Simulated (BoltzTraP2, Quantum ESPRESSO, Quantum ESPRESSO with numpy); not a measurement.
# What limits the mobility in TlCl

Aim: how strongly do carriers in TlCl couple to the lattice, and what mobility can be expected? The cell was relaxed beforehand at this level; its volume lies 11.5 % under that of the starting entry.

Method: DFT LDA, scalar-relativistic, plane waves, GBRV ultrasoft pseudopotentials, in Quantum ESPRESSO 7.5.

The database entry behind the starting cell differs from later determinations by our own check (0.1 to 0.3 % short, probably kX units), so it need not match the best structure at ambient conditions.

### 1. Starting point

Symmetry: Pm-3m, No. 221, cubic system. Conventional cell: a = 3.682 Å, b = 3.682 Å, c = 3.682 Å, α = 90.00°, β = 90.00°, γ = 90.00°. Nearest to Tl lie 8 Cl at 3.19 Å. Nearest to Cl lie 8 Tl at 3.19 Å. Farther neighbours and most contacts between anions are not listed.

Coordinates:

```cif
data_structure
_symmetry_space_group_name_H-M 'Pm-3m'
_symmetry_Int_Tables_number 221
_cell_length_a 3.6817
_cell_length_b 3.6817
_cell_length_c 3.6817
_cell_angle_alpha 90.000
_cell_angle_beta 90.000
_cell_angle_gamma 90.000
_cell_volume 49.90
loop_
_atom_site_label
_atom_site_type_symbol
_atom_site_symmetry_multiplicity
_atom_site_Wyckoff_symbol
_atom_site_fract_x
_atom_site_fract_y
_atom_site_fract_z
_atom_site_occupancy
Tl1 Tl 1 a 0.00000 0.00000 0.00000 1
Cl1 Cl 1 b 0.50000 0.50000 0.50000 1
```

### 2. Ground state

The self-consistent density of the unstrained cell, on which its band runs build.

scf.in reads:

```
&control
   calculation = 'scf'
   prefix = 'x'
   outdir = './tmp'
   pseudo_dir = './pseudo'
   tprnfor = .true.
   tstress = .true.
/
&system
   ibrav = 0
   nat = 2
   ntyp = 2
   ecutwfc = 40.0
   ecutrho = 240.0
   occupations = 'fixed'
   nbnd = 12
/
&electrons
   conv_thr = 1.0d-12
   mixing_beta = 0.7
   electron_maxstep = 100
/
ATOMIC_SPECIES
 Tl    204.3800  Tl.upf
 Cl     35.4500  Cl.upf
CELL_PARAMETERS angstrom
     3.681696780    0.000000000    0.000000000
     0.000000000    3.681696780    0.000000000
     0.000000000    0.000000000    3.681696780
ATOMIC_POSITIONS crystal
 Tl     0.000000000   0.000000000   0.000000000
 Cl     0.500000000   0.500000000   0.500000000
K_POINTS automatic
 6 6 6 0 0 0
```

Command:

```
> OMP_NUM_THREADS=1 mpirun -n 4 pw.x -nk 4 -in scf.in > scf.out
```

What it wrote:

```text
Program PWSCF v.7.5

     This program is part of the open-source Quantum ESPRESSO suite
     for quantum simulation of materials; please cite
         "P. Giannozzi et al., J. Phys.:Condens. Matter 21 395502 (2009);
         "P. Giannozzi et al., J. Phys.:Condens. Matter 29 465901 (2017);
         "P. Giannozzi et al., J. Chem. Phys. 152 154105 (2020);
     in publications or presentations arising from this work. More details at

     Message from routine setup:
[...]
Computing stress (Cartesian axis) and pressure

     negative rho (up, down):  6.474E-02 0.000E+00
          total   stress  (Ry/bohr**3)                   (kbar)     P=       -5.66
  -0.00003847   0.00000000   0.00000000           -5.66        0.00        0.00
   0.00000000  -0.00003847   0.00000000            0.00       -5.66        0.00
   0.00000000   0.00000000  -0.00003847            0.00        0.00       -5.66

     Writing all to output data dir ./tmp/x.save/ :
     XML data file, charge density, pseudopotentials, collected wavefunctions

   JOB DONE.
[key lines of the parts left out:]
!    total energy              =    -178.28508283 Ry
convergence has been achieved in  23 iterations
```

It took 5 s on 4 MPI ranks of Arm Neoverse V2, shared host; peak memory 0.08 GiB; 20 s of CPU time.

Numbers from this step:

```
free energy                  : -2425.6921 eV
energy per atom              : -1212.8461 eV
volume per atom              : 24.95 Å³
pressure                     : -0.5660 GPa
gap on the ground-state mesh : 1.540 eV
```

At this level the gap is 1.54 eV on the k-mesh of the self-consistent run, which can miss the band edges.

### 3. Curvature at the band edges

Central differences along 13 directions give the curvature at each extremum. Two step lengths are used, which the caption names.

bands.in reads:

```
&control
  verbosity = 'high'
   calculation = 'bands'
   prefix = 'x'
   outdir = './tmp'
   pseudo_dir = './pseudo'
/
&system
  nbnd = 18
   ibrav = 0
   nat = 2
   ntyp = 2
   ecutwfc = 40.0
   ecutrho = 240.0
   occupations = 'fixed'
/
&electrons
  diago_full_acc = .true.
  diago_thr_init = 1.0d-9
   conv_thr = 1.0d-12
   mixing_beta = 0.7
   electron_maxstep = 100
/
ATOMIC_SPECIES
 Tl    204.3800  Tl.upf
 Cl     35.4500  Cl.upf
CELL_PARAMETERS angstrom
     3.681696780    0.000000000    0.000000000
     0.000000000    3.681696780    0.000000000
     0.000000000    0.000000000    3.681696780
ATOMIC_POSITIONS crystal
 Tl     0.000000000   0.000000000   0.000000000
 Cl     0.500000000   0.500000000   0.500000000
K_POINTS crystal
 159
   0.000000000  0.000000000 -0.500000000 1
   0.023438410  0.000000000 -0.500000000 1
   0.000000000  0.023438410 -0.500000000 1
   0.000000000  0.000000000 -0.476561590 1
   0.016573458  0.016573458 -0.500000000 1
   0.016573458 -0.016573458 -0.500000000 1
   0.016573458  0.000000000 -0.483426542 1
   0.016573458  0.000000000 -0.516573458 1
      [... 151 more points cut here ...]
```

Command:

```
> OMP_NUM_THREADS=1 mpirun -n 4 pw.x -nk 4 -in bands.in > bands.out
```

What it wrote:

```text
[banner, memory and clock lines left out]
Program PWSCF v.7.5

     Atomic positions and unit cell read from directory:
     ./tmp/x.save/

     Message from routine setup:
     using ibrav=0 with symmetry is DISCOURAGED, use correct ibrav instead

     G-vector sticks info

     bravais-lattice index     =            0
     lattice parameter (alat)  =       6.9574  a.u.
     unit-cell volume          =     336.7756 (a.u.)^3
     number of atoms/cell      =            2
     number of atomic types    =            2
     number of electrons       =        20.00
[...]
-7.2630  -3.3044  -3.1152  -3.1100  -3.1098  -2.9679   0.4821   5.3202
[...]
21.4433  21.9136

          k = 0.0000 0.0234-0.5000 (  1432 PWs)   bands (ev):

[...]
21.4433  21.9136

          k = 0.0000 0.0000-0.4766 (  1430 PWs)   bands (ev):

[...]
21.1976  22.1625

     [... levels at further points cut ...]
          k = 0.0271-0.0271-0.5271 (  1434 PWs)   bands (ev):

    -7.2648  -3.3030  -3.1150  -3.1105  -3.1063  -2.9690   0.4989   5.2878
     5.3279   6.8004   8.5402  13.1411  13.2491  14.8946  18.5700  20.4326
    21.1075  22.0875

     XML data file, pseudopotentials, collected wavefunctions
```

Wall time 13 s (4 MPI ranks); peak memory 0.09 GiB; 52 s of CPU time.

This step gave:

* gap: 1.540 eV
* least direct gap at the extrema: 1.540 eV

Principal masses from central differences at 0.008 and 0.03 1/Å; none where several bands meet, where no mass tensor could be fitted or where the gap at the point is too small for a parabola; 0.04 and 0.08 1/Å away from Γ, where the plane-wave count jumps with k. Band extrema:

```
      band  point    k1    k2    k3  valleys in the zone  degeneracy  E - E_VBM (eV)  direct gap there (eV)  m1 (m_e)  m2 (m_e)  m3 (m_e)  DOS mass of one valley (m_e)  conductivity mass (m_e)  non-parabolicity (1/eV)
conduction      X     0     0  -0.5                    3           1            1.54                   1.54     0.123     0.248     0.248                         0.197                    0.186                        -
conduction      R  -0.5  -0.5  -0.5                    1           3           1.799                  4.005         -         -         -                             -                        -                        -
   valence      X     0     0  -0.5                    3           1               0                   1.54     0.168     0.492     0.492                         0.344                      0.3                        -
```

The refined gap is 1.540 eV, within a few meV of the value on the ground-state mesh. Spin–orbit coupling is left out, and with these heavy atoms it can move the edges and change the masses.

### 4. Deformation potentials

Levels of different cells share no zero. Differences between bands need none; single edges are taken against the potential at the nuclei.

This step: DFT LDA, scalar-relativistic, plane waves, GBRV ultrasoft pseudopotentials (Quantum ESPRESSO with numpy post-processing).

Numbers from this step:

- bulk modulus: 39 GPa
- conduction volume potential: -0.804 eV, from the electrostatic potential at the nuclei
- valence volume potential: -3.725 eV, from the electrostatic potential at the nuclei
- C11: 57.2 GPa
- C12: 30.9 GPa
- C44: 16 GPa
- Ξu of the X valleys: 6.996 eV, Herring-Vogt Xi_u of that conduction valley
- effective acoustic potentials: 5.58 eV, electrons, as the scattering model takes them: the volume part, with a shear part where a uniaxial potential or b and d were obtained; below cubic symmetry the r.m.s. over the strain directions that were run, each counted once
- volume deformation potential of the gap: 2.921 eV, dE_gap/dlnV
- pressure coefficient of the gap: -74.8 meV/GPa

Central differences at +-0.01; hydro per unit volume strain; trig: xy = yz = xz; mean over a degenerate set; potential at the nuclei: smooth potential under a Gaussian of 0.2 Å, mean over atoms; neither reference gives absolute potentials. Deformation, by row:

```
strain        band  point  kx (Å⁻¹)  ky (Å⁻¹)  kz (Å⁻¹)  dE/d(strain), from the electrostatic potential at the nuclei (eV)  the same from the deepest semicore band (eV)  lowest branch less the mean (eV)  highest branch less the mean (eV)
 hydro  conduction      X         0         0    -0.853                                                             -0.804                                             -                                 -                                  -
 hydro  conduction      R    -0.853    -0.853    -0.853                                                              1.266                                             -                                 0                                  0
 hydro     valence      X         0         0    -0.853                                                             -3.725                                             -                                 -                                  -
    zz  conduction      X         0         0    -0.853                                                              3.864                                             -                                 -                                  -
    zz  conduction      X         0    -0.853         0                                                             -3.132                                             -                                 -                                  -
    zz  conduction      R    -0.853    -0.853    -0.853                                                              1.266                                             -                            -2.319                              4.639
    zz     valence      X         0         0    -0.853                                                             -2.486                                             -                                 -                                  -
    zz     valence      X         0    -0.853         0                                                             -4.338                                             -                                 -                                  -
  trig  conduction      X         0         0    -0.853                                                              0.016                                             -                                 -                                  -
  trig  conduction      R    -0.853    -0.853    -0.853                                                              0.004                                             -                            -13.34                              6.672
  trig     valence      X         0         0    -0.853                                                             -0.056                                             -                                 -                                  -
```

One per cent more volume, by uniform scaling, moves the gap of 1.54 eV by +29 meV.

### 5. Linear response at Γ

Polar scattering is set by the two dielectric constants and the longitudinal optical modes, which linear response at the zone centre gives.

This step: DFT LDA, scalar-relativistic, plane waves, GBRV ultrasoft pseudopotentials (Quantum ESPRESSO 7.5).

ph.in reads:

```
phonons
&inputph
   prefix = 'x'
   outdir = './tmp'
   fildyn = 'g.dyn'
   tr2_ph = 1.0d-16
   epsil = .true.
/
0.000000000 0.000000000 0.000000000
```

scf.in is that of step 2.

Command:

```
> OMP_NUM_THREADS=1 mpirun -n 4 ph.x -nk 4 -in ph.in > ph.out
```

What it wrote:

```text
[banner, memory and clock lines left out]
Program PHONON v.7.5

     ./tmp/x.save/

     IMPORTANT: XC functional enforced from input :
     Exchange-correlation= PZ
                           (   1   1   0   0   0   0   0)
     Any further DFT definition will be discarded
     Please, verify this is what you really want

     G-vector sticks info

     Check: negative core charge=   -0.000005

     negative rho (up, down):  6.474E-02 0.000E+00
     Reading collected, re-writing distributed wavefunctions in ./tmp/

     Number and degeneracy of irreps per q-point
[...]
freq (    1) =      -0.200132 [THz] =      -6.675673 [cm-1]
     freq (    2) =      -0.200132 [THz] =      -6.675673 [cm-1]
     freq (    3) =      -0.200132 [THz] =      -6.675673 [cm-1]
     freq (    4) =       2.022892 [THz] =      67.476421 [cm-1]
     freq (    5) =       2.022892 [THz] =      67.476421 [cm-1]
     freq (    6) =       2.022892 [THz] =      67.476421 [cm-1]
 **************************************************************************

     Mode symmetry, O_h (m-3m)  point group:

     freq (   1-   3) =         -6.7  [cm-1]   --> T_1u G_15  G_4- I
     freq (   4-   6) =         67.5  [cm-1]   --> T_1u G_15  G_4- I
```

Run time: 37 s. Hardware: 4 MPI ranks; peak memory 0.22 GiB.

Numbers from this step:

```yaml
gamma_frequencies: -6.68, -6.68, -6.68, 67.48, 67.48, 67.48 cm⁻¹ (negative: imaginary), no sum rule, no LO-TO term
gamma_symmetry: T_1u G_15 G_4- I, T_1u G_15 G_4- I, T_1u G_15 G_4- I, T_1u G_15 G_4- I, T_1u G_15 G_4- I, T_1u G_15 G_4- I
```

ε∞:

```
6.82 0.00 0.00
0.00 6.82 0.00
0.00 0.00 6.82
```

Born charge (rows field, columns displacement), before the sum rule (e), principal values of the symmetric part by kind of site:

```
atom  atoms with these values    low  middle   high   mean
 Tl1                        1   2.08    2.08   2.08   2.08
 Cl2                        1  -2.18   -2.18  -2.18  -2.18
```

In full for Tl1:

```
2.08 0.00 0.00
0.00 2.08 0.00
0.00 0.00 2.08
```

Normalised displacements of the dynamical-matrix file; no sum rule. Modes at Γ, with each element's share of the kinetic energy (negative means imaginary):

```
mode  frequency (cm⁻¹)          symmetry  Tl %  Cl %
   1              -6.7  T_1u G_15 G_4- I    85    15
   2              -6.7  T_1u G_15 G_4- I    85    15
   3              -6.7  T_1u G_15 G_4- I    85    15
   4              67.5  T_1u G_15 G_4- I    15    85
   5              67.5  T_1u G_15 G_4- I    15    85
   6              67.5  T_1u G_15 G_4- I    15    85
```

Displacements in mode 5 (67.5 cm⁻¹), the largest set to 1:
```
Tl1  0.00  0.00 -0.17
Cl2  0.00  0.00  1.00
```

The sum of the Born charges reaches 0.10 e in its largest component instead of zero, a small numerical miss.

### 6. dynmat.x

The dynamical matrix is diagonalised with the sum rule, and the modes' dipoles give the ionic part of the static constant.

dynmat.in reads:

```
&input
   fildyn = 'g.dyn'
   asr = 'simple'
   fileig = 'dynmat.eig'
   lperm = .true.
/
```

Command:

```
> dynmat.x -in dynmat.in > dynmat.out
```

What it wrote:

```text
[banner, memory and clock lines left out]
Program DYNMAT v.7.5

     Reading Dynamical Matrix from file g.dyn
     ...Force constants read
     ...epsilon and Z* read
     A direction for q was not specified:TO-LO splitting will be absent

     Polarizability (A^3 units)
     multiply by 0.339960 for Clausius-Mossotti correction
        23.131229    0.000000    0.000000
         0.000000   23.131229    0.000000
         0.000000    0.000000   23.131229

     IR activities are in (D/A)^2/amu units

# mode   [cm-1]    [THz]      IR
    1     -0.00   -0.0000    0.0000
    2     -0.00   -0.0000    0.0000
    3     -0.00   -0.0000    0.0000
    4     67.80    2.0326    3.4717
    5     67.80    2.0326    3.4717
    6     67.80    2.0326    3.4717

Electronic dielectric permittivity tensor (relative, adimensional)
[...]
... with zone-center polar mode contributions
[...]
0.000000   39.101486    0.000000
         0.000000    0.000000   39.101486
```

Wall time 0.47 s (1 thread); peak memory 0.22 GiB.

Numbers from this step:

- frequencies: 0, 0, 0, 67.8, 67.8, 67.8 cm⁻¹

Unit eigenvectors of the mass-weighted matrix after the sum rule; no LO-TO term. Modes at Γ, with each element's share of the kinetic energy:

```
mode  frequency (cm⁻¹)          symmetry  Tl %  Cl %
   1               0.0  T_1u G_15 G_4- I    85    15
   2               0.0  T_1u G_15 G_4- I    85    15
   3               0.0  T_1u G_15 G_4- I    85    15
   4              67.8  T_1u G_15 G_4- I    15    85
   5              67.8  T_1u G_15 G_4- I    15    85
   6              67.8  T_1u G_15 G_4- I    15    85
```

Each mode apart, no LO-TO term. Lines of the infrared spectrum (strongest = 100):

```
position (cm⁻¹)  lines merged             label  IR intensity, relative
             68             3  T_1u G_15 G_4- I                     100
```

ε₀ (ions relaxed, fixed cell):

```
39.10  0.00  0.00
 0.00 39.10  0.00
 0.00  0.00 39.10
```

The highest mode in this list at Γ, 67.8 cm⁻¹, is mostly motion of Cl (85 % of the kinetic energy). The infrared spectrum is led by the line at 68 cm⁻¹ (T_1u G_15 G_4- I).

### 7. Zone-centre modes with the field of longitudinal waves

dynmat.in reads:

```
&input
   fildyn = 'g.dyn'
   asr = 'simple'
   fileig = 'dynmat.eig'
   q(1) = 1.0
   q(2) = 0.0
   q(3) = 0.0
/
```

Command:

```
> dynmat.x -in dynmat.in > dynmat.out
```

What it wrote:

```text
[banner, memory and clock lines left out]
Program DYNMAT v.7.5

     Reading Dynamical Matrix from file g.dyn
     ...Force constants read
     ...epsilon and Z* read

     Polarizability (A^3 units)
     multiply by 0.339960 for Clausius-Mossotti correction
        23.131229    0.000000    0.000000
         0.000000   23.131229    0.000000
         0.000000    0.000000   23.131229

     IR activities are in (D/A)^2/amu units

# mode   [cm-1]    [THz]      IR
    1     -0.00   -0.0000    0.0000
    2     -0.00   -0.0000    0.0000
    3     -0.00   -0.0000    0.0000
    4     67.80    2.0326    3.4717
    5     67.80    2.0326    3.4717
    6    162.29    4.8653    3.4717
```

Elapsed: 0.47 s, on 1 thread; peak memory 0.22 GiB.

Numbers from this step:

| Item | Value |
| --- | --- |
| frequencies | 0, 0, 0, 67.8, 67.8, 162.3 cm⁻¹ |

(Part 1 of 2 ends here.)

[Launcher and loader lines and one remark on files are left out of these logs.]

[Logs are printed without paths, hosts, clocks, repeated set-up lines and the standing remarks that a program may print on its own settings, such as how far it seeks lower states.]

[Hosts, paths, dates, database ids (printed as entryN), source tags and the programs' standing remarks are cut or masked in the printed files.]
